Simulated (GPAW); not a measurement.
**Bands by layer and vacuum level of the (110) face of bcc Na (6-atom slab)**

How far below the vacuum do the levels of the (110) face of bcc Na (6-atom slab) lie, and where along the normal do they sit?

Calculated with GPAW 26.7.0; DFT, PBEsol, PAW datasets of GPAW, plane waves, scalar-relativistic.

Most raw output is cut from this account.

## Step 1: The structure

The cell holds 6 atoms: 6 Na. Its edges and angles: a = 3.708 Å, b = 6.056 Å, c = 28.139 Å, α = 90.0°, β = 90.0°, γ = 144.7°. It derives from Na. How the cell was made: stoichiometric; both faces alike. Regions: L1, 1 atom (1 Na); L2, 1 atom (1 Na); L3, 1 atom (1 Na); rest, 3 atoms (3 Na). Vacuum lies along c.

Structure file:

```cif
data_structure
_symmetry_space_group_name_H-M 'P 1'
_symmetry_Int_Tables_number 1
_cell_length_a 3.7083
_cell_length_b 6.0557
_cell_length_c 28.1392
_cell_angle_alpha 90.000
_cell_angle_beta 90.000
_cell_angle_gamma 144.736
_cell_volume 364.83
loop_
_atom_site_label
_atom_site_type_symbol
_atom_site_fract_x
_atom_site_fract_y
_atom_site_fract_z
_atom_site_occupancy
Na1 Na 0.00000 0.00000 0.76901 1
Na2 Na 0.00000 0.50000 0.66140 1
Na3 Na 0.00000 0.00000 0.55380 1
Na4 Na 0.00000 0.50000 0.44620 1
Na5 Na 0.00000 0.00000 0.33860 1
Na6 Na 0.00000 0.50000 0.23099 1
```

## Step 2: Relaxing the atoms

The cut or typed positions aren't at rest, and spectra shift with geometry, so the relaxation comes first. 2 atoms are held to stand for the bulk.

run.py

```python
import json
import numpy as np
from ase import Atoms
from ase.parallel import paropen
from gpaw import GPAW, PW, FermiDirac, Mixer, MixerDif, setup_paths
from ase.constraints import FixAtoms
from ase.optimize import BFGS

setup_paths.insert(0, '.')
atoms = Atoms(['Na', 'Na', 'Na', 'Na', 'Na', 'Na'],
              cell=[[3.708321, 0.0, 0.0], [-4.944428, 3.496238, 0.0], [0.0, 0.0, 28.139156]],
              scaled_positions=[[1.0, 1.0, 0.769005], [1.0, 0.5, 0.661403], [1.0, 1.0, 0.553801], [1.0, 0.5, 0.446199], [1.0, 1.0, 0.338597], [1.0, 0.5, 0.230995]],
              pbc=(True, True, True))
params = dict(mode=PW(420),
              xc='PBEsol',
              kpts={'size': (14, 14, 1), 'gamma': True},
              occupations=FermiDirac(0.05),
              nbands=-8,
              maxiter=200,
              txt='gs.txt',
              mixer=Mixer(0.05, 8, 80))
atoms.set_constraint(FixAtoms([2, 3]))
atoms.calc = calc = GPAW(**params)
opt = BFGS(atoms, trajectory='relax.traj', logfile='relax.log')
done = opt.run(fmax=0.03, steps=45)
atoms.get_potential_energy()
ef = calc.get_fermi_level()
nk, ns = len(calc.get_ibz_k_points()), calc.get_number_of_spins()
out = dict(free=atoms.get_potential_energy(force_consistent=True), ef=ef, nel=calc.get_number_of_electrons(), cell=atoms.cell[:], frac=atoms.get_scaled_positions(wrap=False),
           eig=[[calc.get_eigenvalues(k, s) for k in range(nk)] for s in range(ns)], forces=atoms.get_forces(apply_constraint=False), done=bool(done))
out['v'] = calc.get_electrostatic_potential().mean(axis=(0, 1))
with paropen('out.json', 'w') as f:
    json.dump(out, f, default=lambda a: a.tolist())
```

On the command line:

```console
$ gpaw-setup -f PBEsol Na > setup.log
$ OMP_NUM_THREADS=1 mpirun -n 4 gpaw python run.py > run.log
```

The job ended after 8.8 min (4 MPI ranks of AMD EPYC 9R45, shared host; 35 min of CPU time).

The steps of the relaxation:

```tsv
step	energy less that of the first step (eV)	largest force (eV/Å)
1	0.0000	0.0689
2	-0.0001	0.0690
3	-0.0107	0.0889
4	-0.0122	0.0491
5	-0.0124	0.0522
6	-0.0129	0.0661
7	-0.0133	0.0613
8	-0.0187	0.0329
9	-0.0240	0.0305
10	-0.0257	0.0250
```

The atoms that moved most (Å):

```tsv
atom	dx	dy	dz	length
Na1	0.000	0.000	-0.298	0.298
Na6	0.000	0.000	0.297	0.297
Na5	0.000	0.000	0.149	0.149
Na2	0.000	0.000	-0.148	0.148
```

The relaxed structure:

```
Na
1.0
     3.70832    0.00000    0.00000
    -4.94443    3.49624    0.00000
     0.00000    0.00000   28.13916
Na
6
Direct
  0.00000 0.00000 0.75842
  0.00000 0.50000 0.65613
  0.00000 0.00000 0.55380
  0.00000 0.50000 0.44620
  0.00000 0.00000 0.34390
  0.00000 0.50000 0.24155
```

Numbers from this step:

* free energy: -8.105 eV
* Fermi energy: -0.8770 eV
* work function, upper face: 2.788 eV
* work function, lower face: 2.788 eV

The relaxation ends 4.3 meV an atom lower, with a reported largest force of 0.025 eV/Å.

## Step 3: Layer-resolved bands, DOS and potential

This is the main run. States are solved along the surface zone's path and weighed by where they lie along the normal, since photoemission sees the top layers.

run.py

```python
import json
import numpy as np
from ase import Atoms
from ase.parallel import paropen
from gpaw import GPAW, PW, FermiDirac, Mixer, MixerDif, setup_paths

setup_paths.insert(0, '.')
atoms = Atoms(['Na', 'Na', 'Na', 'Na', 'Na', 'Na'],
              cell=[[3.708321, 0.0, 0.0], [-4.944428, 3.496238, 0.0], [0.0, 0.0, 28.139156]],
              scaled_positions=[[1.0, 1.0, 0.758424], [1.0, 0.5, 0.65613], [1.0, 1.0, 0.553801], [1.0, 0.5, 0.446199], [1.0, 1.0, 0.343896], [1.0, 0.5, 0.24155]],
              pbc=(True, True, True))
params = dict(mode=PW(420),
              xc='PBEsol',
              kpts={'size': (18, 18, 1), 'gamma': True},
              occupations=FermiDirac(0.05),
              nbands=-13,
              maxiter=200,
              txt='gs.txt',
              mixer=Mixer(0.05, 8, 80))
atoms.calc = calc = GPAW(**params)
atoms.get_potential_energy()
ef = calc.get_fermi_level()
nk, ns = len(calc.get_ibz_k_points()), calc.get_number_of_spins()
out = dict(free=atoms.get_potential_energy(force_consistent=True), ef=ef, nel=calc.get_number_of_electrons(), cell=atoms.cell[:], frac=atoms.get_scaled_positions(wrap=False),
           eig=[[calc.get_eigenvalues(k, s) for k in range(nk)] for s in range(ns)], forces=atoms.get_forces(apply_constraint=False))
out['v'] = calc.get_electrostatic_potential().mean(axis=(0, 1))
out['site_potential'] = calc.get_atomic_electrostatic_potentials()
dos = calc.dos(shift_fermi_level=False)
e = ef + np.arange(-30, 12, 0.05)
out['e'], out['dos'] = e - ef, dos.raw_dos(e, width=0.15)
kpts = [[0.5, 0.0, 0.0], [0.458333, 0.0, 0.0], [0.416667, 0.0, 0.0], [0.375, 0.0, 0.0], ..., [0.025, 0.025, 0.0]]  # list cut here
bands = calc.fixed_density(kpts=kpts, symmetry='off', txt='bands.txt', convergence={'bands': -3})
out['band_e'] = [[bands.get_eigenvalues(k, s) for k in range(len(kpts))] for s in range(ns)]
bands.write('bands.gpw', mode='all')
with paropen('out.json', 'w') as f:
    json.dump(out, f, default=lambda a: a.tolist())
```

Run time: 2.3 min. Hardware: 4 MPI ranks.

This step gave:

```yaml
free_energy: -8.100 eV
fermi_energy: -0.8666 eV
work_function_upper_face: 2.786 eV
work_function_lower_face: 2.786 eV
dos_at_the_fermi_level: 3.041 states/eV/cell
```

A(k,E), total over k along the path and E. Zero: Fermi level.

Values in eV⁻¹, 12 rows by 16 columns, each cell a mean:
```
2.96 3.39 2.15 1.18 1.15 2.09 2.22 2.45 1.52 2.03 2.57 2.26 1.30 1.04 1.86 2.24
3.69 4.36 1.17 1.15 1.19 1.62 2.60 2.65 1.34 1.44 2.74 1.83 1.02 1.34 1.06 2.72
3.26 2.23 1.20 1.09 1.08 1.34 2.79 2.31 1.14 1.28 3.00 1.42 1.14 1.03 1.22 2.45
0.46 1.23 1.28 1.12 1.12 1.20 3.16 2.13 1.27 1.59 2.11 1.33 1.12 1.13 1.14 2.42
0.12 0.47 1.57 1.15 1.15 1.53 1.05 1.68 1.98 1.78 0.54 1.68 1.18 1.12 1.34 1.43
0.06 0.11 1.46 1.45 1.44 1.64 0.23 0.28 0.88 0.34 0.11 1.24 1.56 1.36 1.76 0.50
0.04 0.05 0.50 1.95 1.98 0.68 0.07 0.08 0.11 0.08 0.05 0.31 1.78 2.04 1.15 0.10
0.03 0.03 0.08 0.45 0.48 0.10 0.04 0.04 0.05 0.04 0.03 0.07 0.33 0.60 0.16 0.05
0.02 0.02 0.04 0.08 0.08 0.04 0.03 0.03 0.03 0.02 0.02 0.03 0.07 0.09 0.05 0.03
0.01 0.02 0.02 0.04 0.04 0.03 0.02 0.02 0.02 0.02 0.02 0.02 0.04 0.04 0.03 0.02
0.01 0.01 0.02 0.02 0.02 0.02 0.02 0.01 0.01 0.01 0.01 0.02 0.02 0.03 0.02 0.02
0.01 0.01 0.01 0.02 0.02 0.01 0.01 0.01 0.01 0.01 0.01 0.01 0.02 0.02 0.01 0.01
```
Columns: k along the path (Å⁻¹) from 0 to 5.53 (not evenly spaced); rows upwards: E (eV) from -7.7 to 3.28.

A(k,E), top over k along the path and E. Zero: Fermi level.

Values in eV⁻¹, 12 rows by 16 columns, each cell a mean:
```
0.60 0.72 0.39 0.20 0.19 0.40 0.54 0.58 0.31 0.42 0.57 0.46 0.23 0.17 0.33 0.53
0.73 0.74 0.27 0.25 0.26 0.35 0.57 0.56 0.32 0.31 0.57 0.38 0.23 0.28 0.24 0.59
0.44 0.36 0.28 0.27 0.27 0.30 0.58 0.44 0.25 0.27 0.55 0.30 0.28 0.26 0.30 0.48
0.06 0.20 0.29 0.27 0.28 0.27 0.50 0.41 0.29 0.34 0.31 0.29 0.27 0.28 0.26 0.42
0.02 0.06 0.31 0.25 0.25 0.33 0.14 0.23 0.36 0.26 0.07 0.32 0.26 0.24 0.30 0.23
0.01 0.02 0.23 0.33 0.33 0.27 0.03 0.04 0.10 0.04 0.02 0.18 0.34 0.32 0.33 0.06
0.01 0.01 0.06 0.31 0.32 0.08 0.01 0.01 0.02 0.01 0.01 0.04 0.26 0.34 0.15 0.02
0.00 0.01 0.01 0.05 0.06 0.02 0.01 0.01 0.01 0.01 0.01 0.01 0.04 0.07 0.02 0.01
0.00 0.00 0.01 0.01 0.01 0.01 0.01 0.00 0.00 0.00 0.00 0.01 0.01 0.01 0.01 0.01
0.00 0.00 0.00 0.01 0.01 0.00 0.00 0.00 0.00 0.00 0.00 0.00 0.01 0.01 0.01 0.00
0.00 0.00 0.00 0.00 0.00 0.00 0.00 0.00 0.00 0.00 0.00 0.00 0.00 0.00 0.00 0.00
0.00 0.00 0.00 0.00 0.00 0.00 0.00 0.00 0.00 0.00 0.00 0.00 0.00 0.00 0.00 0.00
```
Columns: k along the path (Å⁻¹) from 0 to 5.53 (not evenly spaced); rows upwards: E (eV) from -7.7 to 3.28.

A(k,E), middle over k along the path and E. Zero: Fermi level.

Ten even steps from '_' (0.00 eV⁻¹) to '@' (0.81 eV⁻¹), each cell a mean:
```
++++****==..______..----::------__..++======..________::----
==**==**::....__....--==::--++--..::====----....____..::==--
++%%@@++..__..::..__::--**====......--==++--....::......==++
##@@@@--....______..::++--++==......====++....________..====
****++::..............----====::::--::**==::............----
--::----::..........::==%%**::::::..::**==::............--**
____..::..::........::--%%++::....::--====..::........::::**
______--::::::..::::::------------==--..::::::::....::..----
______::--..::--::..----__..--------..__..--....--::..::--..
________--::......::--..____..----..______----........----__
________::----::------____________________..----::::----..__
__________----==----..______________________----====--::____
__________..==--==..__________________________--====--______
____________......______________________________....________
____________________________________________________________
____________________________________________________________
____________________________________________________________
____________________________________________________________
____________________________________________________________
____________________________________________________________
____________________________________________________________
____________________________________________________________
```
Columns: k along the path (Å⁻¹) from 0 to 5.53 (not evenly spaced); rows upwards: E (eV) from -7.7 to 3.28.

Peaks of A(k,E) at the labelled points: for each region the eleven nearest the zero at most, each over 6 % of that point's highest, and the highest may be left out; weight and spread sum the levels within three half widths or 0.3 eV, so near peaks share levels. Peaks of the spectral function, the first 40 of 78 rows:

```tsv
point	weight on	E (eV)	A (1/eV)	weight near the peak	rms spread of levels (eV)
(½,0)	total	1.42	4.676	5	0.331
(½,0)	total	1.98	3.976	5	0.422
(½,0)	total	2.6	2.859	3	0.342
(½,0)	total	2.8	2.83	3	0.303
(½,0)	top	1.44	0.846	1.11	0.383
(½,0)	top	1.98	0.889	1.113	0.421
(½,0)	top	2.6	0.64	0.675	0.34
(½,0)	middle	0.76	0.513	0.508	0.224
(½,0)	middle	1.38	0.732	0.813	0.322
(½,0)	middle	1.96	0.629	0.597	0.266
(½,0)	middle	2.84	0.475	0.459	0.267
Γ	total	-2.92	2.521	3	0.321
Γ	total	-2.38	2.094	2	0.257
Γ	total	-1.72	1.935	1	0
Γ	total	-0.88	1.844	1	0
Γ	total	0.04	1.848	1	0
Γ	total	0.8	1.821	1	0
Γ	total	2.04	2.104	2	0.184
Γ	total	2.36	2.114	2	0.184
Γ	top	-2.88	0.391	0.487	0.303
Γ	top	-2.36	0.477	0.42	0.254
Γ	top	-1.72	0.456	0.241	0
Γ	top	-0.88	0.394	0.211	0
Γ	top	0.04	0.463	0.254	0
Γ	top	0.8	0.463	0.259	0
Γ	top	2.04	0.472	0.381	0.175
Γ	middle	-3.12	0.452	0.274	0.063
Γ	middle	-2.36	0.473	0.286	0.123
Γ	middle	-1.74	0.166	0.061	0
Γ	middle	-0.88	0.358	0.209	0
Γ	middle	0.04	0.167	0.082	0
Γ	middle	0.8	0.219	0.123	0
Γ	middle	2.02	0.219	0.151	0.144
(0,½)	total	0.14	5.228	6	0.289
(0,½)	total	0.62	4.236	4	0.228
(0,½)	total	1.4	3.782	2	0
(0,½)	total	2.18	3.67	2	0
(0,½)	total	3.06	3.57	2	0
(0,½)	top	0.18	0.778	0.961	0.271
(0,½)	top	0.64	0.957	0.833	0.224
```

The planar mean, electrostatic potential oscillates, so the rows of the table below give means over windows of 2.92 Å about each position, cut where the curve ends. Its maxima inside the range that stand out by 2 % of the span (Å: eV): 8.2: 1.75, 11.2: 1.74, 14.1: 1.95, 17.0: 1.74, 19.9: 1.75. Its minima: 6.8: -3.33, 9.7: -3.19, 12.5: -3.18, 15.6: -3.18, 18.4: -3.19, 21.4: -3.33.

From the Fermi level. The planar mean, electrostatic potential by z; means over each step:

```tsv
z (Å)	planar mean, electrostatic potential (eV)
1.46	2.78
4.38	2.35
7.30	-0.309
10.22	-0.213
13.14	-0.130
16.06	-0.212
18.98	-0.211
21.90	-0.199
24.82	2.72
27.74	2.79
```

DOS against E, zero at the Fermi level; read off at these points:

```tsv
E (eV)	DOS (states/eV/cell)
-4.40	0
-4.20	0
-4.00	0
-3.80	0
-3.60	0
-3.40	0.003
-3.20	0.144
-2.90	0.743
-2.70	1.02
-2.50	1.13
-2.30	1.48
-2.10	1.54
-1.90	1.71
-1.70	1.83
-1.50	2.25
-1.30	2.07
-1.10	2.28
-0.90	2.29
-0.70	2.83
-0.40	2.69
-0.20	2.87
0.00	3.04
0.20	3.1
0.40	3.76
0.60	3.35
0.80	3.80
0.90	4.12
1.00	3.91
1.20	3.85
1.40	3.44
1.60	3.84
1.80	3.77
2.10	4.28
2.30	4.71
2.50	5.60
2.70	4.91
2.90	4.86
3.10	4.66
3.30	4.67
```

Electrostatic potential energy averaged over the atom's compensation charge by atom:

```tsv
atom	electrostatic potential energy averaged over the atom's compensation charge (eV)
Na1	-30.1
Na2	-29.9
Na3	-29.9
Na4	-29.9
Na5	-29.9
Na6	-30.1
```

States with weight above 0.08 nearest the zero at (½,0) of the zone, within the window kept, -3.1 to 3.3 eV (levels that the program groups as degenerate share a row):

```tsv
E (eV)	weight, total	weight, top	weight, middle
0.74	1.00	0.07	0.24
0.96	1.00	0.17	0.01
1.19	1.00	0.06	0.26
1.43	1.00	0.24	0.26
1.45	1.00	0.17	0.01
1.95	1.00	0.23	0.27
2.02	1.00	0.23	0.06
2.57	1.00	0.24	0.06
2.85	1.00	0.20	0.21
```

States with weight above 0.08 nearest the zero at Γ of the zone, within the window kept, -3.1 to 3.3 eV (levels that the program groups as degenerate share a row):

```tsv
E (eV)	weight, total	weight, top	weight, middle
-3.14	1.00	0.07	0.26
-2.88	1.00	0.18	0.02
-2.37	1.00	0.24	0.27
-1.72	1.00	0.24	0.06
-0.87	1.00	0.21	0.21
0.04	1.00	0.25	0.08
0.81	1.00	0.26	0.12
2.02	1.00	0.25	0.12
2.39	1.00	0.13	0.03
```

States with weight above 0.08 nearest the zero at (0,½) of the zone, within the window kept, -3.1 to 3.3 eV (levels that the program groups as degenerate share a row):

```tsv
E (eV)	weight, total	weight, top	weight, middle
-0.06	2.00	0.13	0.49
0.18	2.00	0.34	0.04
0.64	2.00	0.50	0.48
1.40	2.00	0.47	0.14
2.18	2.00	0.42	0.44
3.06	2.00	0.54	0.12
```

States with weight above 0.08 nearest the zero at (½,½) of the zone, within the window kept, -3.1 to 3.3 eV (levels that the program groups as degenerate share a row):

```tsv
E (eV)	weight, total	weight, top	weight, middle
-0.06	2.00	0.13	0.49
0.18	2.00	0.34	0.04
0.64	2.00	0.50	0.48
1.40	2.00	0.47	0.14
2.18	2.00	0.42	0.44
3.06	2.00	0.54	0.12
```

The largest force component on a free atom is 0.021 eV/Å, so the atoms are at rest for these settings too.

(Continued in part 2 of 2.)

[Logs are printed without paths, hosts, clocks, repeated set-up lines and the standing remarks that a program may print on its own settings, such as how far it seeks lower states.]

[Hosts, paths, dates, database ids (printed as entryN), source tags and the programs' standing remarks are cut or masked in the printed files.]

[Maps of the electrostatic potential energy from the unnamed code leave out the sawtooth potential of an applied field or a dipole correction, so their vacuum need not be flat; work functions include it.]
